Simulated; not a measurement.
# Finite-size correction for positively charged hydrogen on an oxygen site in α-quartz, from cell volume and dielectric constant

When hydrogen takes the place of an oxygen atom in α-quartz and carries the charge +1, its formation energy decides for which Fermi levels this charge state is stable. A calculation in a repeated cell gives that energy with an error, because the defect interacts with its own images. We estimate this error from the volume of the cell and the dielectric constant, and ask how much of the full correction the estimate holds.

## A charge in a neutral sphere

A periodic lattice of cells, each with net charge $q$, has no finite electrostatic energy. The calculation therefore adds a uniform background of charge $-q$ per cell, and the defect feels both its images and this background. Formulas are in Gaussian form; for numerical work $q$ is counted in elementary charges and $q^2$ is multiplied by $e^2/4\pi\varepsilon_0$.

The main approximation replaces the cell by a sphere of equal volume, $R=(3V/4\pi)^{1/3}$. A neutral sphere with its charge at the centre has no field outside, so different cells do not interact. Inside, the background has the potential

$$\phi_{\rm b}(r)=-\frac{q}{R}\left(\frac32-\frac{r^2}{2R^2}\right).$$

The point charge in this potential has the energy $-\frac32q^2/R$, and the background with itself $+\frac35q^2/R$. The sum is $-\frac9{10}q^2/R$. If the host responds as a linear, uniform dielectric, this is divided by $\varepsilon$. The correction to be added is its negative:

$$E_{\rm PC}=\frac{9}{10}\frac{q^2}{\varepsilon R}=\frac{\alpha q^2}{2\varepsilon L},\qquad L=V^{1/3},\qquad \alpha=\frac95\left(\frac{4\pi}{3}\right)^{1/3}.$$

In an anisotropic host, we rescale each principal axis by $1/\sqrt{\varepsilon_i}$. The problem becomes isotropic, with the charge coupling multiplied by $1/\sqrt{\det\varepsilon}$ and the volume $V/\sqrt{\det\varepsilon}$. Since the energy goes as the coupling over the cube root of the volume, the two factors combine to $1/\bar\varepsilon$ with $\bar\varepsilon=(\det\varepsilon)^{1/3}$.

## Charge with an extent

If the charge is spread out with second radial moment $q\langle r^2\rangle$, the quadratic part of $\phi_{\rm b}$ lowers the correction by

$$\frac{2\pi}{3}\frac{q^2\langle r^2\rangle}{\varepsilon V},$$

the third-order Makov–Payne term. The Lany–Zunger form applies this to the screening charge. A charge $-q(1-1/\varepsilon)$ gathers at the defect and leaves $+q(1-1/\varepsilon)$ spread evenly over the cell, for which $\langle r^2\rangle=3R^2/5$. The correction then falls by the share $(1-1/\varepsilon)/3$:

$$E_{\rm LZ}=fE_{\rm PC},\qquad f=1-\frac13\left(1-\frac1\varepsilon\right).$$

## The numbers for the 72-site cell

The starting structure was taken from the Materials Project. The dielectric tensor is computed and includes the response of the ions, as it must when the atoms around the defect are relaxed.

| quantity | symbol | value | unit | origin |
| --- | --- | --- | --- | --- |
| charge of the defect | $q$ | 1 | e | from the cell |
| volume of the supercell | $V$ | 922.94 | Å³ | from the cell |
| shortest distance between images | $d$ | 9.896 | Å | from the cell |
| principal value 1 of the static dielectric tensor (electrons and ions; the atoms are relaxed) | $\varepsilon_1$ | 4.620 | – | computed [1] |
| principal value 2 of the static dielectric tensor (electrons and ions; the atoms are relaxed) | $\varepsilon_2$ | 4.620 | – | computed [1] |
| principal value 3 of the static dielectric tensor (electrons and ions; the atoms are relaxed) | $\varepsilon_3$ | 4.850 | – | computed [1] |

[1] Computed: unnamed code, plane-wave PAW DFPT, PBEsol; dielectric tensors, Born charges and zone-centre modes of the host.

Constants: $e^2/4\pi\varepsilon_0$ = 14.4 eV Å.

Edges and angles of the supercell (from the cell):

| a (Å) | b (Å) | c (Å) | α (°) | β (°) | γ (°) |
| --- | --- | --- | --- | --- | --- |
| 9.896 | 9.896 | 10.88 | 90.00 | 90.00 | 120.0 |

The effective dielectric constant is

$$\bar\varepsilon=(4.620\times4.620\times4.850)^{1/3}=4.695.$$

The radius of the sphere and the cube root of the volume are

$$R=\left(\frac{3\times922.94\ \text{Å}^3}{4\pi}\right)^{1/3}=6.040\ \text{Å},\qquad L=(922.94\ \text{Å}^3)^{1/3}=9.736\ \text{Å}.$$

The radius exceeds half the shortest distance between images, so the spheres of neighbouring cells would overlap: the sphere keeps the volume of the cell but not its shape.

The point-charge correction follows as

$$E_{\rm PC}=\frac{0.9\times1^2\times14.4\ \text{eV Å}}{4.695\times6.040\ \text{Å}}=0.4570\ \text{eV}.$$

Solving the second form of $E_{\rm PC}$ for the Madelung constant checks the arithmetic:

$$\alpha=\frac{2\times4.695\times9.736\ \text{Å}\times0.4570\ \text{eV}}{1^2\times14.4\ \text{eV Å}}=2.901.$$

For the Lany–Zunger form,

$$f=1-\frac13\left(1-\frac1{4.695}\right)=0.7377,$$

$$E_{\rm LZ}=0.7377\times0.4570\ \text{eV}=0.3371\ \text{eV}.$$

A larger cell helps only slowly, since $E_{\rm PC}\propto V^{-1/3}$. Eight times the volume gives $0.4570/2=0.2285$ eV. To bring the term down to 0.05 eV takes

$$V_{0.05}=922.94\ \text{Å}^3\times\left(\frac{0.4570}{0.05}\right)^3=7.05\times10^5\ \text{Å}^3,$$

more than seven hundred times the present cell. Correcting the energy is the practical course.

## What the volume knows and what it does not

| quantity | estimate | reference | unit | estimate less reference |
| --- | --- | --- | --- | --- |
| point-charge term: sphere against the Ewald sum for the real cell and the full dielectric tensor | 0.4570 | 0.4474 (a) | eV | +0.0096 (+2.1 %) |
| point-charge term alone against the full correction (Ewald term plus alignment of the potential at far atoms) | 0.4570 | 0.3298 (b) | eV | +0.127 (+39 %) |
| Lany–Zunger form against the full correction | 0.3371 | 0.3298 (b) | eV | +0.0073 (+2.2 %) |

(a) Full calculation: unnamed code, plane-wave PAW DFT, PBEsol; relaxation of all atoms of a defect supercell at fixed charge in a uniform background.

(b) Full calculation: unnamed code, plane-wave PAW DFT, PBEsol; total energies of defect supercells, corrected by the Ewald point-charge term and potential alignment at far atoms.

The first reference is an Ewald sum for the real lattice with the same dielectric tensor, so it tests only the replacement of the cell by a sphere. The sphere has the largest $\alpha$ possible for a given volume, and its excess of 0.0096 eV has the required sign. The miss is small because the cell is neither long nor flat and the dielectric tensor is nearly isotropic. The dielectric constant matters more: an error of about 5 %, plausible for this level of calculation, would move both values by about 0.02 eV.

The full correction adds to the Ewald term an alignment $-q\Delta V$, where $\Delta V$ is the computed potential shift at far atoms less the point-charge potential there. Here the alignment amounts to $0.3298-0.4474\approx-0.12$ eV. The volume estimate thus holds practically the whole image term and nothing of the alignment, and used alone it overcorrects by 0.127 eV.

The size of the alignment can be understood from the second moment of the charge. A uniform density has a quadratic potential, so a localised change of charge $\Delta\rho$, measured relative to the screened point charge, changes the mean potential of the cell by $-(2\pi/3V)\int\Delta\rho\,r^2\,d^3r$. The calculation holds the mean at zero, and the far potential shifts by the opposite amount. In this cell, one elementary charge times 1 Å² gives roughly 0.03 eV. Exchanging the electron cloud of oxygen for the smaller one of hydrogen removes negative charge at a distance from the nucleus, which makes $\Delta V$ positive and lowers the correction. A change of a few e Å² would suffice, a reasonable size for such clouds. Screening electrons drawn towards the defect act the other way, so this argument supports the sign and order of the alignment, not its value.

The Lany–Zunger result lies within 0.0073 eV of the full correction, but this closeness is no confirmation of its factor. The evenly spread screening charge merely reduces the background from $-q$ to $-q/\varepsilon$, which the screened Ewald potential already contains. That potential is subtracted before $\Delta V$ is taken, so the spread charge cannot be the source of the alignment found here.

The Lany–Zunger factor belongs with a different alignment, one that keeps the point charge's own far potential. In the sphere, the mean potential is $\left(\frac32-\frac65\right)q/(\varepsilon R)=\frac3{10}q/(\varepsilon R)$ above that at the boundary. Aligning the boundary with the host therefore adds $\frac3{10}q^2/(\varepsilon R)$, one third of $E_{\rm PC}$, which is somewhat more than the factor $f$ takes away. The match in the table is a coincidence of two different terms at this cell size. The full calculation for the charge −1 in the same cell shows this: the Lany–Zunger value is the same there, yet the alignment nearly vanishes. With growing volume the Lany–Zunger reduction falls as $V^{-1/3}$, whereas the alignment due to a fixed local charge falls as $1/V$: in a cell of eight times the volume, the first would be halved and the second reduced to one eighth.

Wall times in the study that this comes from, which may hold more runs than are used here:

| run | level | formula | atoms | charge | k-mesh | cutoff | hardware | runs | wall time |
| --- | --- | --- | --- | --- | --- | --- | --- | --- | --- |
| relaxation of atoms | PBEsol | Si24HO47; SiO2 | 18 to 72 | -1 to 0 | 1×1×1 to 2×2×1 | 420 eV | 8 threads of Arm Neoverse V2, shared host | 4 | 2.6 s to 2.7 min each |
| relaxation of atoms | PBEsol, spin-polarised | Si24HO47 | 72 | 0 to +2 | 1×1×1 | 420 eV | 8 threads of Arm Neoverse V2, shared host | 2 | 94 s to 4.6 min each |
| relaxation of atoms | PBEsol | Si24HO47 | 72 | +1 | 1×1×1 | 420 eV | 8 threads of Arm Neoverse V2, overloaded host | 1 | 2.6 min |
| SCF and bands | PBEsol | SiO2 | 9 | 0 | 7×7×5 | 420 eV | 8 threads of Arm Neoverse V2, shared host | 2 | 9.4 to 13 s each |
| SCF, from a saved state | PBEsol | Si24HO47 | 72 | -1 to +1 | 2×2×2 | 420 eV | 8 threads of Arm Neoverse V2, shared host | 2 | 47 to 52 s each |
| SCF, from a saved state | PBEsol, spin-polarised | Si24HO47 | 72 | 0 | 2×2×2 | 420 eV | 8 threads of Arm Neoverse V2, shared host | 3 | 1.9 to 2 min each |
| SCF and fields at the nuclei, from a saved state | PBEsol, spin-polarised | Si24HO47 | 72 | 0 to +2 | 2×2×2 | 420 eV | 8 threads of Arm Neoverse V2, shared host | 2 | 1.8 to 2.8 min each |
| SCF | PBEsol | SiO2 | 9 to 72 | 0 | 1×1×1 to 7×7×5 | 420 eV | 8 threads of Arm Neoverse V2, shared host | 3 | 1.4 to 7.3 s each |
| place-levels (post-processing) | PBEsol | Si24HO47 | 72 | 0 | – | – | 8 threads of Arm Neoverse V2, shared host | 1 | 0.8 s |
| cell relaxation | PBEsol | SiO2 | 9 | 0 | 7×7×5 | 420 eV | 8 threads of Arm Neoverse V2, shared host | 1 | 8.7 s |
| DFPT phonons | PBEsol | SiO2 | 9 | 0 | 6×6×5 | 420 eV | 8 threads of Arm Neoverse V2, shared host | 1 | 56 s |
| cell relaxation | PBE | SiO2 | 9 | 0 | 7×7×5 | 420 eV | 32 threads of Arm Neoverse V2, shared host | 1 | 4 s |
| DFPT phonons | PBEsol | SiO2 | 9 | 0 | 6×6×5 | 420 eV | 32 threads of Arm Neoverse V2, shared host | 1 | 15 s |
| relaxation of atoms and bands | PBE | SiO2 | 54 | 0 | 2×2×2 | 420 eV | 1 × NVIDIA GB200 with 32 threads of Arm Neoverse V2, shared host | 1 | 8.7 s |
| cell relaxation | r2SCAN | SiO2 | 6 | 0 | 7×7×10 | 500 eV | 4 threads of Arm Neoverse V1, shared host | 1 | 8.7 s |
| DFPT phonons | PBEsol | SiO2 | 6 | 0 | 6×6×9 | 420 eV | 4 threads of Arm Neoverse V1, shared host | 1 | 37 s |
| relaxation of atoms | r2SCAN | SiO2 | 24 | 0 | 1×1×1 | 500 eV | 4 threads of Arm Neoverse V1, shared host | 2 | 3.1 to 8.7 s each |
| relaxation of atoms and bands | r2SCAN | SiO2 | 12 | 0 | 1×1×2 | 500 eV | 4 threads of Arm Neoverse V1, shared host | 1 | 8.3 s |
| relaxation of atoms | PBEsol, spin-polarised | O | 2 | 0 | 1×1×1 | 420 eV | 1 thread of Arm Neoverse V2, shared host | 1 | 1.8 min |
| relaxation of atoms | PBEsol | H | 2 | 0 | 1×1×1 | 420 eV | 1 thread of Arm Neoverse V2, shared host | 1 | 14 s |

Each time is that of one step. Some steps read the files of earlier runs, which need not all be listed here.
